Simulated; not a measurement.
**CaF2 (Fluorite): how G0W0 depends on its starting point**

Aim: G0W0 for CaF2 (Fluorite) on several starting functionals, at one mesh, band count and screening cutoff.

Calculated with an electronic-structure code; G0W0 on several functionals, plane waves, PAW.

Most raw output is cut from this account.

In doubt: masses and optical values from hybrid runs of this build are listed as unsure (step 4), which bears on the screening that GW takes from such a start.

**1. The starting structure**

Symmetry: Fm-3m, No. 225, cubic system. Conventional cell: a = 5.462 Å, b = 5.462 Å, c = 5.462 Å, α = 90.00°, β = 90.00°, γ = 90.00°. Ca has 8 F at 2.37 Å nearest. Nearest to F lie 4 Ca at 2.37 Å. Farther neighbours and most contacts between anions are not listed.

Coordinates:

```cif
data_structure
_symmetry_space_group_name_H-M 'Fm-3m'
_symmetry_Int_Tables_number 225
_cell_length_a 5.4620
_cell_length_b 5.4620
_cell_length_c 5.4620
_cell_angle_alpha 90.000
_cell_angle_beta 90.000
_cell_angle_gamma 90.000
_cell_volume 162.95
loop_
_atom_site_label
_atom_site_type_symbol
_atom_site_symmetry_multiplicity
_atom_site_Wyckoff_symbol
_atom_site_fract_x
_atom_site_fract_y
_atom_site_fract_z
_atom_site_occupancy
Ca1 Ca 4 a 0.00000 0.00000 0.00000 1
F1 F 8 c 0.25000 0.75000 0.75000 1
```

The cell and positions come from the Crystallography Open Database and are kept as given unless a step says otherwise. The default PAW set here is soft_2. Its files were made with PBE.

**2. G0W0 on LDA**

G0W0 replaces the xc potential by the self-energy, built once from these orbitals. Only a window of levels is corrected, while the sums run over the empty bands that the input names.

This step: G0W0 on LDA, plane waves, PAW.

The input, input.yaml:

```yaml
crystal:
  lattice:
    - [0.0, 2.731, 2.731]
    - [2.731, 0.0, 2.731]
    - [2.731, 2.731, 0.0]
  atoms:
    - { symbol: Ca, position: [0.0, 0.0, 0.0] }
    - { symbol: F, position: [0.25, 0.25, 0.25] }
    - { symbol: F, position: [0.75, 0.75, 0.75] }
kpoints:
  mp_grid: { grid: [6, 6, 6] }
hamiltonian:
  xc: lda
scf:
  occupations: { method: fixed }
gw:
  n_empty_bands: 121
  ecut_chi: 120
  qp_bands: [v2, c2]
  qp_kpoints: band_edges
  screening: { model: contour_deformation }
```

On the command line:

```sh
$ dft run input.yaml --threads 3 --pin off --max-ram 92160MiB --backend cuda --events-out ev --progress --plain --runs-dir out --devices 1 --max-vram 13GiB  # rebuilt from the run's record
```

Elapsed: 15 s, on 1 × NVIDIA H100 80GB HBM3 (shared by 6 runs) with 3 threads of AMD EPYC 7R13 (Zen 3), shared host; peak memory 1.1 GiB.

This step gave:

```yaml
bands_summed: 133
rpa_eps_infinity_on_this_mesh_eigenvalues: 2.256, 2.256, 2.256
plane_waves_in_the_screening_matrix: 113
q_points_in_the_mesh: 216
g0w0_gap_on_the_mesh: 10.36 eV
k_of_the_valence_top: 0, -0.5, -0.5
k_of_the_conduction_bottom: 0, 0, 0
starting_gap_on_the_mesh: 6.925 eV
z_at_the_valence_top: 0.7900
z_at_the_conduction_bottom: 0.8809
least_direct_g0w0_gap_on_the_computed_points: 10.66 eV
```

The gap on the mesh goes from 6.93 eV to 10.36 eV, a correction of +3.44 eV. Between the two edge states, bare exchange in place of the xc potential would open the gap by 12.54 eV, and correlation takes back 9.10 eV.

**3. G0W0 on PBE**

One-shot GW remembers its start. Another functional's orbitals and levels show by how much.

This step: G0W0 on PBE, plane waves, PAW.

input.yaml: that of step 2 with these lines changed.

```diff
@@ -12,3 +12,3 @@
 hamiltonian:
-  xc: lda
+  xc: pbe
 scf:
```

The job ended after 13 s (1 × NVIDIA H100 80GB HBM3 (shared by 6 runs) with 3 threads; peak memory 1.1 GiB; 16 s of CPU time).

Numbers from this step:

```
bands summed                                 : 133
RPA ε∞ on this mesh (eigenvalues)            : 2.193, 2.193, 2.193
plane waves in the screening matrix          : 113
q-points in the mesh                         : 216
G0W0 gap on the mesh                         : 10.34 eV
k of the valence top                         : 0, -0.5, -0.5
k of the conduction bottom                   : 0, 0, 0
starting gap on the mesh                     : 7.301 eV
Z at the valence top                         : 0.7944
Z at the conduction bottom                   : 0.8844
least direct G0W0 gap on the computed points : 10.64 eV
```

Against the run with 6×6×6 mesh, 121 empty bands, screening to 120 eV on LDA, the gap moves by −0.03 eV, while the start moved by +0.38 eV.

**4. G0W0 on HSE06**

This step: G0W0 on HSE06, plane waves, PAW.

input.yaml: that of step 3 with these lines changed.

```diff
@@ -12,3 +12,3 @@
 hamiltonian:
-  xc: pbe
+  xc: hse06
 scf:
```

It took 27 s on 1 × NVIDIA H100 80GB HBM3 (shared by 6 runs) with 3 threads; peak memory 1.4 GiB; 38 s of CPU time.

This step gave:

```yaml
bands_summed: 133
rpa_eps_infinity_on_this_mesh_eigenvalues: 1.938, 1.938, 1.938
plane_waves_in_the_screening_matrix: 113
g0w0_gap_on_the_mesh: 11.30 eV
k_of_the_valence_top: 0, -0.5, -0.5
k_of_the_conduction_bottom: 0, 0, 0
starting_gap_on_the_mesh: 9.370 eV
least_direct_g0w0_gap_on_the_computed_points: 11.62 eV
```

Against the run with 6×6×6 mesh, 121 empty bands, screening to 120 eV on PBE, the gap moves by +0.96 eV, while the start moved by +2.07 eV.

**5. The starts together**

All on the 6×6×6 mesh with 121 empty bands and screening to 120 eV. Times are wall times on 1 × NVIDIA H100 80GB HBM3 (shared by 6 runs) with 3 threads of AMD EPYC 7R13 (Zen 3), shared host, good to a factor of about two.

```
start  starting gap (eV)  shift (eV)  G0W0 gap (eV)  RPA ε∞ (harmonic mean)  Z (valence, conduction)  time
  LDA               6.93       +3.44          10.36                    2.26               0.79, 0.88  15 s
  PBE               7.30       +3.04          10.34                    2.19               0.79, 0.88  13 s
HSE06               9.37       +1.93          11.30                    1.94               0.83, 0.91  27 s
```

How the two edges are built up, in eV (the quasiparticle level is the starting level plus Σx plus Σc less Vxc):

```
  run               edge  start      Σx     Σc     Vxc     Z     QP
  LDA        valence top   2.89  -31.98   5.66  -24.43  0.79   0.99
  LDA  conduction bottom   9.82   -6.15  -3.44  -11.13  0.88  11.35
  PBE        valence top   3.33  -32.08   5.64  -24.36  0.79   1.25
  PBE  conduction bottom  10.63   -5.99  -3.33  -10.28  0.88  11.58
HSE06        valence top   1.72  -32.09   4.86  -26.13  0.83   0.62
HSE06  conduction bottom  11.09   -5.64  -3.05   -9.52  0.91  11.92
```

For a hybrid start, Vxc holds its share of exact exchange.

**6. Outcome**

```json
{
  "G0W0@LDA": "10.36 eV (start 6.93 eV)",
  "G0W0@PBE": "10.34 eV (start 7.30 eV)",
  "G0W0@HSE06": "11.30 eV (start 9.37 eV)",
  "known limits": "not at the basis limit"
}
```

**Reading.** The starting gaps span 2.44 eV and the G0W0 gaps 0.96 eV. Between LDA and HSE06, 0.94 eV of the 2.44 eV survives, 38 %. The order is not kept throughout: PBE starts 0.38 eV above LDA and ends 0.03 eV below it, so orbitals matter beside the gap. HSE06 screens less than LDA (ε∞ 1.94 against 2.26). Of the 0.94 eV by which its G0W0 gap is higher, the correlation part gives +1.19 eV, and exchange with the one-particle terms, which follow the orbitals, −0.26 eV. The smallest correction, +1.93 eV, is on HSE06, the start nearest to reproducing itself. Bands and cutoff are finite, so the gap is not at the basis limit. The miss can reach some tenths of an eV and take either sign; the mesh is an error of its own.

[Paths, hosts, dates, memory and timing lines, banners, echoed tables and standing remarks are left out of the program output.]

[Logs are printed without paths, hosts, clocks, repeated set-up lines and the standing remarks that a program may print on its own settings, such as how far it seeks lower states.]

[Runs of the session that timed out or met a known fault of the program may be left out.]

[Cells called generated may have been cut or substituted from an entry of the Crystallography Open Database or the Materials Project.]

[Hosts, paths, dates, database ids (printed as entryN), source tags and the programs' standing remarks are cut or masked in the printed files.]
